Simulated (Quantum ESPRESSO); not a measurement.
# Carriers in MgO, part 3 of 6

Wanted: the gap, valleys, effective masses and constant-relaxation-time transport of MgO.

Quantum ESPRESSO 7.5; DFT PBEsol, scalar-relativistic, plane waves, PseudoDojo norm-conserving pseudopotentials.

So far, gap on the ground-state mesh (eV): step 2 (a first look on a coarse mesh) 3.35; step 3 (relaxation) 3.31. The relaxed cell has a = 3.492, c = 4.194 Å (conventional setting).

### Step 4. Ground state

The self-consistent density of the unstrained cell, on which its band runs build.

The input, scf.in:

```
&CONTROL
  calculation = 'scf'
  prefix      = 'x'
  outdir      = './tmp'
  pseudo_dir  = './pseudo'
  tprnfor     = .true.
  tstress     = .true.
/
&SYSTEM
  ibrav       = 0
  nat         = 4
  ntyp        = 2
  ecutwfc     = 84.0
  occupations = 'fixed'
  nbnd        = 18
/
&ELECTRONS
  conv_thr         = 1.0d-12
  mixing_beta      = 0.7
  electron_maxstep = 100
/
ATOMIC_SPECIES
 Mg     24.3050  Mg.upf
 O      15.9990  O.upf
CELL_PARAMETERS angstrom
     3.492436128    0.000000000    0.000000000
    -1.746218064    3.024538408    0.000000000
     0.000000000    0.000000000    4.194192828
ATOMIC_POSITIONS crystal
 Mg     0.666666667   0.333333333   0.750000000
 Mg     0.333333333   0.666666667   0.250000000
 O      0.666666667   0.333333333   0.250000000
 O      0.333333333   0.666666667   0.750000000
K_POINTS automatic
 9 9 6 0 0 0
```

Command:

```sh
$ OMP_NUM_THREADS=1 mpirun -n 4 pw.x -nk 4 -in scf.in > scf.out
```

The log of the run:

```text
[banner, memory and clock lines left out]
Program PWSCF v.7.5

     Message from routine setup:
     using ibrav=0 with symmetry is DISCOURAGED, use correct ibrav instead

     G-vector sticks info

     bravais-lattice index     =            0
     lattice parameter (alat)  =       6.5997  a.u.
     unit-cell volume          =     298.9734 (a.u.)^3
     number of atoms/cell      =            4
     number of atomic types    =            2
     number of electrons       =        32.00
     number of Kohn-Sham states=           18
     kinetic-energy cutoff     =      84.0000  Ry
     charge density cutoff     =     336.0000  Ry
     scf convergence threshold =      1.0E-12
     mixing beta               =       0.7000
     number of iterations used =            8  plain     mixing
     Exchange-correlation= PBESOL
                           (   1   4  10   8   0   0   0)

     celldm(1)=   6.599748  celldm(2)=   0.000000  celldm(3)=   0.000000
     celldm(4)=   0.000000  celldm(5)=   0.000000  celldm(6)=   0.000000

     crystal axes: (cart. coord. in units of alat)
               a(1) = (   1.000000   0.000000   0.000000 )
               a(2) = (  -0.500000   0.866025   0.000000 )
               a(3) = (   0.000000   0.000000   1.200936 )

     reciprocal axes: (cart. coord. in units 2 pi/alat)
               b(1) = (  1.000000  0.577350 -0.000000 )
               b(2) = (  0.000000  1.154701  0.000000 )
               b(3) = (  0.000000 -0.000000  0.832684 )

     PseudoPot. # 1 for Mg read from file:
     ./pseudo/Mg.upf
     Pseudo is Norm-conserving, Zval = 10.0
     Using radial grid of 1510 points,  4 beta functions with:
                l(1) =   0
                l(2) =   0
                l(3) =   1
                l(4) =   1

     PseudoPot. # 2 for O  read from file:
     ./pseudo/O.upf
     Pseudo is Norm-conserving + core correction, Zval =  6.0
     Using radial grid of  936 points,  5 beta functions with:
                l(1) =   0
                l(2) =   0
                l(3) =   1
                l(4) =   1
                l(5) =   2

     atomic species   valence    mass     pseudopotential
     Mg               10.00    24.30500     Mg( 1.00)
     O                 6.00    15.99900     O ( 1.00)

     24 Sym. Ops., with inversion, found (12 have fractional translation)

   Cartesian axes

     site n.     atom                  positions (alat units)
         1        Mg     tau(   1) = (   0.5000000   0.2886751   0.9007021  )
         2        Mg     tau(   2) = (  -0.0000000   0.5773503   0.3002340  )
         3        O      tau(   3) = (   0.5000000   0.2886751   0.3002340  )
         4        O      tau(   4) = (  -0.0000000   0.5773503   0.9007021  )

     number of k points=    48
                       cart. coord. in units 2pi/alat
        k(    1) = (   0.0000000   0.0000000   0.0000000), wk =   0.0041152
        k(    2) = (   0.0000000   0.0000000   0.1387806), wk =   0.0082305
        k(    3) = (   0.0000000   0.0000000   0.2775612), wk =   0.0082305
        k(    4) = (   0.0000000   0.0000000  -0.4163419), wk =   0.0041152
        k(    5) = (   0.0000000   0.1283001   0.0000000), wk =   0.0246914
        k(    6) = (   0.0000000   0.1283001   0.1387806), wk =   0.0493827
        k(    7) = (   0.0000000   0.1283001   0.2775612), wk =   0.0493827
        k(    8) = (   0.0000000   0.1283001  -0.4163419), wk =   0.0246914
        k(    9) = (   0.0000000   0.2566001   0.0000000), wk =   0.0246914
        k(   10) = (   0.0000000   0.2566001   0.1387806), wk =   0.0493827
        k(   11) = (   0.0000000   0.2566001   0.2775612), wk =   0.0493827
        k(   12) = (   0.0000000   0.2566001  -0.4163419), wk =   0.0246914
        k(   13) = (   0.0000000   0.3849002   0.0000000), wk =   0.0246914
        k(   14) = (   0.0000000   0.3849002   0.1387806), wk =   0.0493827
        k(   15) = (   0.0000000   0.3849002   0.2775612), wk =   0.0493827
        k(   16) = (   0.0000000   0.3849002  -0.4163419), wk =   0.0246914
[...]
k(   41) = (   0.2222222   0.5132002   0.0000000), wk =   0.0493827
        k(   42) = (   0.2222222   0.5132002   0.1387806), wk =   0.0987654
        k(   43) = (   0.2222222   0.5132002   0.2775612), wk =   0.0987654
        k(   44) = (   0.2222222   0.5132002  -0.4163419), wk =   0.0493827
        k(   45) = (   0.3333333   0.5773503   0.0000000), wk =   0.0082305
        k(   46) = (   0.3333333   0.5773503   0.1387806), wk =   0.0164609
        k(   47) = (   0.3333333   0.5773503   0.2775612), wk =   0.0164609
        k(   48) = (   0.3333333   0.5773503  -0.4163419), wk =   0.0082305

     Dense  grid:    31061 G-vectors     FFT dimensions: (  40,  40,  48)

     Initial potential from superposition of free atoms

     starting charge      31.9984, renormalised to      32.0000
     Starting wfcs are   18 randomized atomic wfcs

     per-process dynamical memory:    36.5 Mb

     Self-consistent Calculation

     iteration #  1     ecut=    84.00 Ry     beta= 0.70
     Davidson diagonalization with overlap
     ethr =  1.00E-02,  avg # of iterations =  4.0

     total energy              =    -303.20273444 Ry
     estimated scf accuracy    <       0.95386429 Ry

     iteration #  2     ecut=    84.00 Ry     beta= 0.70
     Davidson diagonalization with overlap
     ethr =  2.98E-03,  avg # of iterations =  2.5

     total energy              =    -303.45429404 Ry
     estimated scf accuracy    <       0.96527174 Ry

     iteration #  3     ecut=    84.00 Ry     beta= 0.70
     Davidson diagonalization with overlap
     ethr =  2.98E-03,  avg # of iterations =  2.1

     total energy              =    -303.62762879 Ry
     estimated scf accuracy    <       0.00487528 Ry

     iteration #  4     ecut=    84.00 Ry     beta= 0.70
     Davidson diagonalization with overlap
     ethr =  1.52E-05,  avg # of iterations =  3.6

     total energy              =    -303.62886030 Ry
     estimated scf accuracy    <       0.00470801 Ry

     iteration #  5     ecut=    84.00 Ry     beta= 0.70
     Davidson diagonalization with overlap
     ethr =  1.47E-05,  avg # of iterations =  2.0

     total energy              =    -303.62924232 Ry
     estimated scf accuracy    <       0.00023702 Ry

     iteration #  6     ecut=    84.00 Ry     beta= 0.70
     Davidson diagonalization with overlap
     ethr =  7.41E-07,  avg # of iterations =  2.0

     total energy              =    -303.62932289 Ry
     estimated scf accuracy    <       0.00003147 Ry

     iteration #  7     ecut=    84.00 Ry     beta= 0.70
     Davidson diagonalization with overlap
     ethr =  9.84E-08,  avg # of iterations =  2.0

     total energy              =    -303.62932422 Ry
     estimated scf accuracy    <       0.00000329 Ry

     iteration #  8     ecut=    84.00 Ry     beta= 0.70
     Davidson diagonalization with overlap
     ethr =  1.03E-08,  avg # of iterations =  2.0

     total energy              =    -303.62932495 Ry
     estimated scf accuracy    <          1.9E-09 Ry

     iteration #  9     ecut=    84.00 Ry     beta= 0.70
     Davidson diagonalization with overlap
     ethr =  5.95E-12,  avg # of iterations =  3.1

     total energy              =    -303.62932495 Ry
     estimated scf accuracy    <          1.5E-09 Ry

     iteration # 10     ecut=    84.00 Ry     beta= 0.70
     Davidson diagonalization with overlap
     ethr =  4.73E-12,  avg # of iterations =  2.2

     total energy              =    -303.62932495 Ry
     estimated scf accuracy    <          9.9E-10 Ry

     iteration # 11     ecut=    84.00 Ry     beta= 0.70
     Davidson diagonalization with overlap
     ethr =  3.09E-12,  avg # of iterations =  2.1

     End of self-consistent calculation

          k = 0.0000 0.0000 0.0000 (  3899 PWs)   bands (ev):

   -65.9881 -65.9757 -33.0002 -32.9818 -32.9818 -32.9549 -32.9549 -32.9254
   -10.8294  -9.4215   2.3056   4.2221   4.2221   5.1470   5.1470   5.9421
     9.2474  15.2854

          k = 0.0000 0.0000 0.1388 (  3917 PWs)   bands (ev):

   -65.9873 -65.9766 -32.9958 -32.9799 -32.9799 -32.9567 -32.9567 -32.9310
   -10.7340  -9.5127   2.4297   4.2796   4.2796   5.0807   5.0807   5.4305
     9.7970  14.7714

          k = 0.0000 0.0000 0.2776 (  3881 PWs)   bands (ev):

   -65.9850 -65.9788 -32.9833 -32.9750 -32.9750 -32.9616 -32.9616 -32.9460
   -10.4732  -9.7658   2.8251   4.4399   4.4399   4.4481   4.9026   4.9026
    10.9450  13.6211

          k = 0.0000 0.0000-0.4163 (  3912 PWs)   bands (ev):

   -65.9819 -65.9819 -32.9683 -32.9683 -32.9683 -32.9683 -32.9653 -32.9653
   -10.1178 -10.1178   3.5151   3.5151   4.6667   4.6667   4.6667   4.6667
    12.2734  12.2734

          k = 0.0000 0.1283 0.0000 (  3899 PWs)   bands (ev):

   -65.9877 -65.9760 -32.9981 -32.9832 -32.9828 -32.9573 -32.9547 -32.9272
   -10.7658  -9.4295   2.4019   4.0244   4.1256   4.8409   5.2035   5.8428
     9.7805  15.6044

          k = 0.0000 0.1283 0.1388 (  3900 PWs)   bands (ev):

   -65.9869 -65.9768 -32.9962 -32.9809 -32.9792 -32.9603 -32.9566 -32.9314
   -10.6737  -9.5139   2.4755   4.1206   4.1909   4.6215   5.1238   5.6081
    10.1973  14.9803

          k = 0.0000 0.1283 0.2776 (  3909 PWs)   bands (ev):

   -65.9848 -65.9789 -32.9899 -32.9757 -32.9693 -32.9681 -32.9617 -32.9420
   -10.4225  -9.7502   2.7453   3.9518   4.3738   4.4457   4.9119   5.1983
    11.1709  13.7333

          k = 0.0000 0.1283-0.4163 (  3904 PWs)   bands (ev):

   -65.9818 -65.9818 -32.9796 -32.9796 -32.9687 -32.9687 -32.9556 -32.9556
   -10.0828 -10.0828   3.2650   3.2650   4.6356   4.6356   4.7983   4.7983
    12.3971  12.3971

          k = 0.0000 0.2566 0.0000 (  3887 PWs)   bands (ev):

[...]
10.9087  16.1118

          k = 0.0000 0.2566 0.1388 (  3893 PWs)   bands (ev):

[...]
11.1180  15.2757

          k = 0.0000 0.2566 0.2776 (  3896 PWs)   bands (ev):

[...]
11.7259  13.9074

          k = 0.0000 0.2566-0.4163 (  3892 PWs)   bands (ev):

[...]
12.6796  12.6796

          k = 0.0000 0.3849 0.0000 (  3873 PWs)   bands (ev):

[...]
12.0280  15.3649

          k = 0.0000 0.3849 0.1388 (  3890 PWs)   bands (ev):

[...]
12.0822  14.8692

          k = 0.0000 0.3849 0.2776 (  3887 PWs)   bands (ev):

[...]
12.3482  13.8460

          k = 0.0000 0.3849-0.4163 (  3878 PWs)   bands (ev):

[...]
12.9485  12.9485

          k = 0.0000 0.5132 0.0000 (  3892 PWs)   bands (ev):

[...]
k = 0.0000 0.5132 0.1388 (  3888 PWs)   bands (ev):

[...]
k = 0.0000 0.5132 0.2776 (  3878 PWs)   bands (ev):

[...]
k = 0.0000 0.5132-0.4163 (  3850 PWs)   bands (ev):

[...]
k = 0.1111 0.1925 0.0000 (  3895 PWs)   bands (ev):

[...]
k = 0.1111 0.1925-0.4163 (  3884 PWs)   bands (ev):

[...]
k = 0.1111 0.3208-0.4163 (  3892 PWs)   bands (ev):

[...]
k = 0.1111 0.4491-0.4163 (  3876 PWs)   bands (ev):

[...]
k = 0.1111 0.5774-0.4163 (  3862 PWs)   bands (ev):

[...]
k = 0.2222 0.3849 0.1388 (  3881 PWs)   bands (ev):

[...]
k = 0.2222 0.3849 0.2776 (  3882 PWs)   bands (ev):

[...]
k = 0.2222 0.3849-0.4163 (  3890 PWs)   bands (ev):

[...]
k = 0.2222 0.5132 0.0000 (  3899 PWs)   bands (ev):

[...]
12.9703  15.0701

          k = 0.2222 0.5132 0.1388 (  3879 PWs)   bands (ev):

[...]
13.0481  14.7236

          k = 0.2222 0.5132 0.2776 (  3881 PWs)   bands (ev):

[...]
13.2754  14.1622

          k = 0.2222 0.5132-0.4163 (  3878 PWs)   bands (ev):

[...]
13.6524  13.6524

          k = 0.3333 0.5774 0.0000 (  3900 PWs)   bands (ev):

   -65.9811 -65.9811 -32.9977 -32.9824 -32.9824 -32.9613 -32.9613 -32.9560
    -9.8515  -9.8515   2.3098   3.7561   3.7561   4.1335   4.1335   5.0512
    13.0959  14.8241

          k = 0.3333 0.5774 0.1388 (  3891 PWs)   bands (ev):

   -65.9811 -65.9811 -32.9949 -32.9928 -32.9928 -32.9588 -32.9514 -32.9514
    -9.8315  -9.8315   2.4479   3.1286   3.1286   4.7664   4.7664   4.7963
    13.2030  14.7207

          k = 0.3333 0.5774 0.2776 (  3885 PWs)   bands (ev):

   -65.9811 -65.9811 -33.0053 -33.0053 -32.9872 -32.9664 -32.9399 -32.9399
    -9.7910  -9.7910   2.5555   2.5555   2.8481   4.1766   5.3507   5.3507
    13.5054  14.3979

          k = 0.3333 0.5774-0.4163 (  3864 PWs)   bands (ev):

   -65.9811 -65.9811 -33.0101 -33.0101 -32.9768 -32.9768 -32.9356 -32.9356
    -9.7705  -9.7705   2.3432   2.3432   3.4605   3.4605   5.5689   5.5689
    13.9419  13.9419

     highest occupied, lowest unoccupied level (ev):     5.9421    9.2474

!    total energy              =    -303.62932495 Ry
     estimated scf accuracy    <          5.1E-13 Ry

     The total energy is the sum of the following terms:
     one-electron contribution =    -181.80860221 Ry
     hartree contribution      =      96.92021774 Ry
     xc contribution           =     -48.10867141 Ry
     ewald contribution        =    -170.63226907 Ry

     convergence has been achieved in  11 iterations

     Forces acting on atoms (cartesian axes, Ry/au):

     atom    1 type  1   force =     0.00000000    0.00000000    0.00000000
     atom    2 type  1   force =     0.00000000    0.00000000    0.00000000
     atom    3 type  2   force =     0.00000000    0.00000000   -0.00000000
     atom    4 type  2   force =    -0.00000000   -0.00000000    0.00000000

     Total force =     0.000000     Total SCF correction =     0.000000

     Computing stress (Cartesian axis) and pressure

          total   stress  (Ry/bohr**3)                   (kbar)     P=        0.11
   0.00000055   0.00000000   0.00000000            0.08        0.00        0.00
   0.00000000   0.00000055   0.00000000            0.00        0.08        0.00
   0.00000000   0.00000000   0.00000106            0.00        0.00        0.16

     XML data file, charge density, pseudopotentials, collected wavefunctions
```

The job ended after 14 s (4 MPI ranks of Arm Neoverse V1, shared host; peak memory 0.08 GiB; 56 s of CPU time).

At this level the gap is 3.31 eV on the k-mesh of the self-consistent run, which can miss the band edges.

[end of part 3 of 6]

[Launcher and loader lines and one remark on files are left out of these logs.]

[Logs are printed without paths, hosts, clocks, repeated set-up lines and the standing remarks that a program may print on its own settings, such as how far it seeks lower states.]

[Hosts, paths, dates, database ids (printed as entryN), source tags and the programs' standing remarks are cut or masked in the printed files.]
